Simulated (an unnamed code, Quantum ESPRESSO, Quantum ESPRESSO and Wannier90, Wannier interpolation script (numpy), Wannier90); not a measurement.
**Spin Hall response of PdPt**

How well does PdPt turn a charge current into a spin current?

Program: Quantum ESPRESSO and Wannier90. Level of theory: PBE, plane waves, spinors with spin–orbit coupling; Wannier interpolation. Results are calculated unless marked as measured.

In doubt: a PseudoDojo file used here is known to give poor structures and forces, which bears on pressures, cells, forces and phonons.

## (1) Set-up

It takes space group R-3m (No. 166, trigonal). The conventional cell has a = 2.767 Å, b = 2.767 Å, c = 13.681 Å, α = 90.00°, β = 90.00°, γ = 120.00°. Nearest to Pd lie 6 Pd at 2.77 Å and 6 Pt at 2.78 Å. Pt has 6 Pt at 2.77 Å and 6 Pd at 2.78 Å nearest. Farther neighbours are not listed.

Structure file:

```cif
data_structure
_symmetry_space_group_name_H-M 'P 1'
_symmetry_Int_Tables_number 1
_cell_length_a 4.8320
_cell_length_b 4.8320
_cell_length_c 4.8320
_cell_angle_alpha 33.273
_cell_angle_beta 33.273
_cell_angle_gamma 33.273
_cell_volume 30.23
loop_
_atom_site_label
_atom_site_type_symbol
_atom_site_fract_x
_atom_site_fract_y
_atom_site_fract_z
_atom_site_occupancy
Pd1 Pd 0.00000 0.00000 0.00000 1
Pt2 Pt 0.50000 0.50000 0.50000 1
```

The cell is taken from the Materials Project. The cell comes from a database of computed structures and need not be a phase that has been made.

## (2) Self-consistent run

Without spin–orbit coupling the spin Hall conductivity of a non-magnetic crystal vanishes, so the run uses two-component states. It also sets the energy scale for the windows of the Wannier step.

scf.in

```
&control
  calculation = 'scf', prefix = 'w', outdir = './tmp', pseudo_dir = './pseudo'
/
&system
  ibrav = 0, nat = 2, ntyp = 2
  ecutwfc = 71
  occupations = 'smearing', smearing = 'fd', degauss = 0.003675
  nbnd = 55
  noncolin = .true., lspinorb = .true.
/
&electrons
  conv_thr = 1e-09, mixing_beta = 0.4, mixing_mode = 'plain', electron_maxstep = 100
/
CELL_PARAMETERS angstrom
 1.38340130 0.79870711 4.56036687
 -1.38340130 0.79870711 4.56036687
 0.00000000 -1.59741422 4.56036687
ATOMIC_SPECIES
 Pd 1.0 Pd.upf
 Pt 1.0 Pt.upf
ATOMIC_POSITIONS crystal
 Pd 0.00000000 0.00000000 0.00000000
 Pt 0.50000000 0.50000000 0.50000000
K_POINTS automatic
 9 9 9 0 0 0
```

Launch:

```console
$ OMP_NUM_THREADS=1 mpirun -n 2 pw.x -nk 2 -in scf.in > scf.out
```

The log of the run:

```text
[excerpt: banner, timings and solver notes left out]
Program PWSCF v.7.5 starts
     bravais-lattice index     =            0
     lattice parameter (alat)  =       9.1312  a.u.
     unit-cell volume          =     204.0250 (a.u.)^3
     number of atoms/cell      =            2
     number of atomic types    =            2
     number of electrons       =        36.00
     number of Kohn-Sham states=           55
     kinetic-energy cutoff     =      71.0000  Ry
     charge density cutoff     =     284.0000  Ry
     scf convergence threshold =      1.0E-09
     mixing beta               =       0.4000
     number of iterations used =            8  plain     mixing
     Exchange-correlation= PBE
                           (   1   4   3   4   0   0   0)
     Non magnetic calculation with spin-orbit
     celldm(1)=   9.131245  celldm(2)=   0.000000  celldm(3)=   0.000000
     celldm(4)=   0.000000  celldm(5)=   0.000000  celldm(6)=   0.000000
     crystal axes: (cart. coord. in units of alat)
               a(1) = (   0.286297   0.165294   0.943775 )
               a(2) = (  -0.286297   0.165294   0.943775 )
               a(3) = (   0.000000  -0.330587   0.943775 )
     reciprocal axes: (cart. coord. in units 2 pi/alat)
               b(1) = (  1.746437  1.008306  0.353191 )
               b(2) = ( -1.746437  1.008306  0.353191 )
               b(3) = (  0.000000 -2.016612  0.353191 )
     PseudoPot. # 1 for Pd read from file:
     ./pseudo/Pd.upf
     Pseudo is Norm-conserving + core correction, Zval = 18.0
     Generated using ONCVPSP code by D. R. Hamann
     PseudoPot. # 2 for Pt read from file:
     ./pseudo/Pt.upf
     Pseudo is Norm-conserving + core correction, Zval = 18.0
     Generated using ONCVPSP code by D. R. Hamann
     atomic species   valence    mass     pseudopotential
     Pd               18.00     1.00000     Pd( 1.00)
     Pt               18.00     1.00000     Pt( 1.00)
     12 Sym. Ops., with inversion, found
   Cartesian axes
     site n.     atom                  positions (alat units)
         1        Pd     tau(   1) = (   0.0000000   0.0000000   0.0000000  )
         2        Pt     tau(   2) = (   0.0000000   0.0000000   1.4156630  )
     number of k points=    85  Fermi-Dirac smearing, width (Ry)=  0.0037
                       cart. coord. in units 2pi/alat
        k(    1) = (   0.0000000   0.0000000   0.0000000), wk =   0.0013717
        k(    2) = (   0.0000000  -0.2240680   0.0392435), wk =   0.0082305
[... cut ...]
   -27.2112 -27.2112 -27.1773 -27.1773 -27.0765 -27.0765 -27.0053 -27.0053
    14.8370  14.8370  16.1927  16.1927  16.6033  16.6033  17.2178  17.2178
    17.9186  17.9186  18.6734  18.6734  19.0565  19.0565  19.4889  19.4889
    19.7031  19.7031  20.5112  20.5112  21.0755  21.0755  21.7773  21.7773
    34.4435  34.4435  35.3022  35.3022  36.9583  36.9583  38.3033  38.3033
    38.9129  38.9129  40.5740  40.5740  41.4770  41.4770  43.5079
          k = 0.0000 0.0000 0.4709 (  2040 PWs)   bands (ev):
   -76.9065 -76.9065 -62.7778 -62.7778 -42.1147 -42.1147 -31.5297 -31.5297
   -27.1614 -27.1614 -27.1011 -27.1011 -27.0110 -27.0110 -26.9468 -26.9468
    13.4242  13.4242  15.6492  15.6492  17.4062  17.4062  17.4933  17.4933
    18.1323  18.1323  18.5339  18.5339  18.5920  18.5920  18.9185  18.9185
    19.9125  19.9125  20.1627  20.1627  20.1951  20.1951  20.6554  20.6554
    33.8509  33.8509  36.0580  36.0580  37.4657  37.4657  39.6586  39.6586
    42.9646  42.9646  44.0352  44.0352  44.4978  44.4978  44.7952
          k = 0.0000 1.7925 0.1570 (  2049 PWs)   bands (ev):
   -76.9038 -76.9038 -62.7739 -62.7739 -42.1231 -42.1231 -31.5400 -31.5400
   -27.1545 -27.1545 -27.1340 -27.1340 -27.0368 -27.0368 -26.9666 -26.9666
    13.8924  13.8924  15.9667  15.9667  17.1582  17.1582  17.3179  17.3179
    17.8831  17.8831  18.5667  18.5667  18.7536  18.7536  19.0731  19.0731
    19.6894  19.6894  19.9529  19.9529  20.6252  20.6252  21.1014  21.1014
    34.6609  34.6609  35.7303  35.7303  37.8930  37.8930  39.3332  39.3332
    41.0936  41.0936  41.7729  41.7729  42.8780  42.8780  43.8036
     the Fermi energy is    21.3711 ev
!    total energy              =    -532.59476082 Ry
     estimated scf accuracy    <          6.5E-10 Ry
     smearing contrib. (-TS)   =      -0.00171218 Ry
     internal energy E=F+TS    =    -532.59304864 Ry
     The total energy is F=E-TS. E is the sum of the following terms:
     one-electron contribution =    -132.61560641 Ry
     hartree contribution      =      90.61738277 Ry
     xc contribution           =     -90.04342070 Ry
     ewald contribution        =    -400.55140430 Ry
     convergence has been achieved in  12 iterations
     XML data file, charge density, pseudopotentials, collected wavefunctions
     Called by init_run:
     Called by electrons:
     Called by c_bands:
     Called by *egterg:
     Called by h_psi:
                                        0.00s GPU  (    1531 calls)
     General routines
     Parallel routines
=------------------------------------------------------------------------------=
   JOB DONE.
=------------------------------------------------------------------------------=
=------------------------------------------------------------------------------=
   JOB DONE.
=------------------------------------------------------------------------------=
```

Run time: 6.2 min. Hardware: 2 MPI ranks of Arm Neoverse V2, shared host.

Numbers from this step:

```
Fermi energy : 21.37 eV
```

The run, held to time reversal, converged; its Fermi energy lies at 21.37 eV on this program's zero.

## (3) States along a path

A path that lies mostly off the mesh serves as the test of the interpolation.

bands.in

```
&control
  calculation = 'bands', prefix = 'w', outdir = './tmp', pseudo_dir = './pseudo', verbosity = 'low'
/
&system
  ibrav = 0, nat = 2, ntyp = 2
  ecutwfc = 71
  occupations = 'smearing', smearing = 'fd', degauss = 0.003675
  nbnd = 55
  noncolin = .true., lspinorb = .true.
/
&electrons
  conv_thr = 1e-09, mixing_beta = 0.4, mixing_mode = 'plain', electron_maxstep = 100, diago_full_acc = .true.
/
CELL_PARAMETERS angstrom
 1.38340130 0.79870711 4.56036687
 -1.38340130 0.79870711 4.56036687
 0.00000000 -1.59741422 4.56036687
ATOMIC_SPECIES
 Pd 1.0 Pd.upf
 Pt 1.0 Pt.upf
ATOMIC_POSITIONS crystal
 Pd 0.00000000 0.00000000 0.00000000
 Pt 0.50000000 0.50000000 0.50000000
K_POINTS crystal_b
6
 0.00000000 0.00000000 0.00000000 10
 0.50000000 0.50000000 0.50000000 10
 0.81288376 0.18711624 0.50000000 10
 0.50000000 -0.18711624 0.18711624 10
 0.50000000 0.00000000 0.00000000 10
 0.00000000 0.00000000 0.00000000 10
```

Launch:

```console
$ OMP_NUM_THREADS=1 mpirun -n 2 pw.x -nk 2 -in bands.in > bands.out
```

The log of the run:

```text
[excerpt: banner, timings and solver notes left out]
[banner, memory and clock lines left out]
     bravais-lattice index     =            0
     lattice parameter (alat)  =       9.1312  a.u.
     unit-cell volume          =     204.0250 (a.u.)^3
     number of atoms/cell      =            2
     number of atomic types    =            2
     number of electrons       =        36.00
     number of Kohn-Sham states=           55
     kinetic-energy cutoff     =      71.0000  Ry
     charge density cutoff     =     284.0000  Ry
     Exchange-correlation= PBE
[...]
-76.9066 -76.9066 -62.7775 -62.7775 -42.1151 -42.1151 -31.5304 -31.5304
   -27.3015 -27.3015 -27.0255 -27.0255 -26.9547 -26.9547 -26.9318 -26.9318
    12.4464  12.4464  15.2489  15.2489  17.2257  17.2257  17.8468  17.8468
    18.2613  18.2613  18.2702  18.2702  18.5393  18.5393  20.0246  20.0246
    20.0378  20.0378  21.1427  21.1427  21.4689  21.4689  21.5869  21.5869
    27.8087  27.8087  36.4192  36.4192  37.5755  37.5755  40.8001  40.8001
    41.6944  41.6944  41.7772  41.7772  42.2636  42.2636  42.4479
     XML data file, pseudopotentials, collected wavefunctions
                                        0.00s GPU  (     979 calls)
                                        0.00s GPU  (     979 calls)
```

The job ended after 2.1 min (2 MPI ranks).

## (4) States on the Wannier mesh

This interface needs every point of a uniform mesh, without symmetry, and many empty states for the outer window.

nscf.in

```
&control
  calculation = 'nscf', prefix = 'w', outdir = './tmp', pseudo_dir = './pseudo', verbosity = 'low'
/
&system
  ibrav = 0, nat = 2, ntyp = 2
  ecutwfc = 71
  occupations = 'smearing', smearing = 'fd', degauss = 0.003675
  nbnd = 90
  noncolin = .true., lspinorb = .true.
  nosym = .true., noinv = .true.
/
&electrons
  conv_thr = 1e-09, mixing_beta = 0.4, mixing_mode = 'plain', electron_maxstep = 100, diago_full_acc = .true.
/
CELL_PARAMETERS angstrom
 1.38340130 0.79870711 4.56036687
 -1.38340130 0.79870711 4.56036687
 0.00000000 -1.59741422 4.56036687
ATOMIC_SPECIES
 Pd 1.0 Pd.upf
 Pt 1.0 Pt.upf
ATOMIC_POSITIONS crystal
 Pd 0.00000000 0.00000000 0.00000000
 Pt 0.50000000 0.50000000 0.50000000
K_POINTS crystal
216
 0.0000000000 0.0000000000 0.0000000000 0.00462963
 0.0000000000 0.0000000000 0.1666666667 0.00462963
 0.0000000000 0.0000000000 0.3333333333 0.00462963
 ... (the rest of the uniform mesh)
```

Launch:

```console
$ OMP_NUM_THREADS=1 mpirun -n 2 pw.x -nk 2 -in nscf.in > nscf.out
```

The log of the run:

```text
[excerpt: banner, timings and solver notes left out]
[banner, memory and clock lines left out]
     bravais-lattice index     =            0
     lattice parameter (alat)  =       9.1312  a.u.
     unit-cell volume          =     204.0250 (a.u.)^3
     number of atoms/cell      =            2
     number of atomic types    =            2
     number of electrons       =        36.00
     number of Kohn-Sham states=           90
     kinetic-energy cutoff     =      71.0000  Ry
     charge density cutoff     =     284.0000  Ry
[...]
Dense  grid:    16463 G-vectors     FFT dimensions: (  50,  50,  50)
     The potential is recalculated from file :
     ./tmp/w.save/charge-density
     Starting wfcs are   38 randomized atomic wfcs +   52 random wfcs
     Band Structure Calculation
     End of band structure calculation
     Number of k-points >= 100: set verbosity='high' to print the bands.
     the Fermi energy is    21.3387 ev
     (compare with:    21.3711 eV, computed in scf)
     XML data file, pseudopotentials, collected wavefunctions
                                        0.00s GPU  (    3968 calls)
                                        0.00s GPU  (    3968 calls)
```

Run time: 18 min. Hardware: 2 MPI ranks; 35 min of CPU time.

## (5) The interface to Wannier90

Overlaps between neighbouring points give spreads and the position operator; the spin matrices serve the spin current.

pw2wan.in

```
&inputpp
  outdir = './tmp', prefix = 'w', seedname = 'w'
  write_mmn = .true., write_amn = .true., write_spn = .true., spn_formatted = .true.
/
```

Launch:

```console
$ OMP_NUM_THREADS=1 mpirun -n 2 pw2wannier90.x -in pw2wan.in > pw2wannier90.out
```

The log of the run:

```text
[excerpt: banner, timings and solver notes left out]
[banner, memory and clock lines left out]
     Reading nscf_save data
     ./tmp/w.save/
     IMPORTANT: XC functional enforced from input :
     Exchange-correlation= PBE
                           (   1   4   3   4   0   0   0)
     Any further DFT definition will be discarded
     Please, verify this is what you really want
     Reading collected, re-writing distributed wavefunctions
      Spin CASE ( non-collinear )
  Wannier mode is: standalone
  -----------------
  *** Reading nnkp
  -----------------
[...]
0.000000    0.000000    0.000000  1  1  1    1.000000
[... cut ...]
  *** Compute  A projections
  Number of local k points =      216
  AMN calculated
  ---------------
  *** Compute  M
  ---------------
  Number of local k points =      216
  MMN calculated
  ------------------
  *** Compute  Spin
  ------------------
  Number of local k points =      216
  SPIN calculated
  *** Orbital terms are not computed
  *** SHC terms are not computed
  ----------------
  *** Write bands
  ----------------
  *** Plot info is not printed
  *** Parity info is not printed
  ------------
  *** Stop pp
  ------------
     Internal routines:
     Internal routines:
```

The job ended after 2.6 min (2 MPI ranks).

## (6) A changed input

This run tests a mistake that is easy to make.

w.win

```
num_wann = 34
num_bands = 74
exclude_bands = 1-16
dis_win_max = 64.24
dis_froz_max = 24.37
dis_num_iter = 200
dis_conv_tol = 1e-7
dis_mix_ratio = 0.8
num_iter = 200
conv_tol = 1e-6
conv_window = 4
num_print_cycles = 50
guiding_centres = true
spinors = true
spn_formatted = true
write_u_matrices = true
begin projections
f=0.000000,0.000000,0.000000:s;p;d
f=0.500000,0.500000,0.500000:s;p;d
end projections
begin unit_cell_cart
ang
 1.38340130 0.79870711 4.56036687
 -1.38340130 0.79870711 4.56036687
 0.00000000 -1.59741422 4.56036687
end unit_cell_cart
begin atoms_frac
Pd 0.00000000 0.00000000 0.00000000
Pt 0.50000000 0.50000000 0.50000000
end atoms_frac
mp_grid = 6 6 6
begin kpoints
 0.0000000000 0.0000000000 0.0000000000
 0.0000000000 0.0000000000 0.1666666667
 0.0000000000 0.0000000000 0.3333333333
 ... (the rest of the uniform mesh)
end kpoints
```

Launch:

```console
$ OMP_NUM_THREADS=1 wannier90.x w > wannier90_bad.out
```

The log of the run:

```text
[excerpt: banners, tables of k-points and intermediate centres left out]
                                    SYSTEM
                                    ------
                              Lattice Vectors (Ang)
                    a_1     1.383401   0.798707   4.560367
                    a_2    -1.383401   0.798707   4.560367
                    a_3     0.000000  -1.597414   4.560367
                   Unit Cell Volume:      30.23338  (Ang^3)
                        Reciprocal-Space Vectors (Ang^-1)
                    b_1     2.270919   1.311116   0.459260
                    b_2    -2.270919   1.311116   0.459260
                    b_3    -0.000000  -2.622232   0.459260
 *----------------------------------------------------------------------------*
 |   Site       Fractional Coordinate          Cartesian Coordinate (Ang)     |
 +----------------------------------------------------------------------------+
 | pd   1   0.00000   0.00000   0.00000   |    0.00000   0.00000   0.00000    |
 | pt   1   0.50000   0.50000   0.50000   |    0.00000   0.00000   6.84055    |
 *----------------------------------------------------------------------------*
                                ------------
                                K-POINT GRID
[... cut ...]
 *------------------------------- DISENTANGLE --------------------------------*
 |  Using band disentanglement                :                 T             |
 |  Total number of iterations                :               200             |
 |  Mixing ratio                              :             0.800             |
 |  Convergence tolerence                     :         1.000E-07             |
 |  Convergence window                        :                 3             |
 *----------------------------------------------------------------------------*
 *---------------------------------- K-MESH ----------------------------------*
 +----------------------------------------------------------------------------+
 |                    Distance to Nearest-Neighbour Shells                    |
 |                    ------------------------------------                    |
 |          Shell             Distance (Ang^-1)          Multiplicity         |
 |          -----             -----------------          ------------         |
 +----------------------------------------------------------------------------+
 | The b-vectors are chosen automatically                                     |
 | The following shells are used:                       1,  2                 |
 +----------------------------------------------------------------------------+
 |                        Shell   # Nearest-Neighbours                        |
 |                        -----   --------------------                        |
 |                          1               2                                 |
 |                          2               6                                 |
 +----------------------------------------------------------------------------+
 | Completeness relation is fully satisfied [Eq. (B1), PRB 56, 12847 (1997)]  |
 +----------------------------------------------------------------------------+
 |                  b_k Vectors (Ang^-1) and Weights (Ang^2)                  |
 |                  ----------------------------------------                  |
 |            No.         b_k(x)      b_k(y)      b_k(z)        w_b           |
 |            ---        --------------------------------     --------        |
 +----------------------------------------------------------------------------+
 |                           b_k Directions (Ang^-1)                          |
 |                           -----------------------                          |
 |            No.           x           y           z                         |
 |            ---        --------------------------------                     |
 +----------------------------------------------------------------------------+
 Starting a new Wannier90 calculation ...
 Reading overlaps from w.mmn
 Reading projections from w.amn
 Exiting.......
 w.amn has too many projections to be used without selecting a subset
 (rank: 0)
```

The program refused the input before any cycle.

The program's message: “w.amn has too many projections to be used without selecting a subset”

The fault put into the input: num_wann against the projections.

The number of functions must equal the number of projections that were written, unless a subset of them is selected.

(Part 1 of 3 ends here.)

[Logs and program files are shortened in this print: banners, set-up blocks, solver, clock and traceback lines can be left out without a mark of their own.]

[Logs are printed without paths, hosts, clocks, repeated set-up lines and the standing remarks that a program may print on its own settings, such as how far it seeks lower states.]

[Hosts, paths, dates, database ids (printed as entryN), source tags and the programs' standing remarks are cut or masked in the printed files.]

[Where a cell is said to come from a database of computed structures, the database is the Materials Project.]

[Lattice constants of own cells that a recipe calls measured were typed without a cited source.]
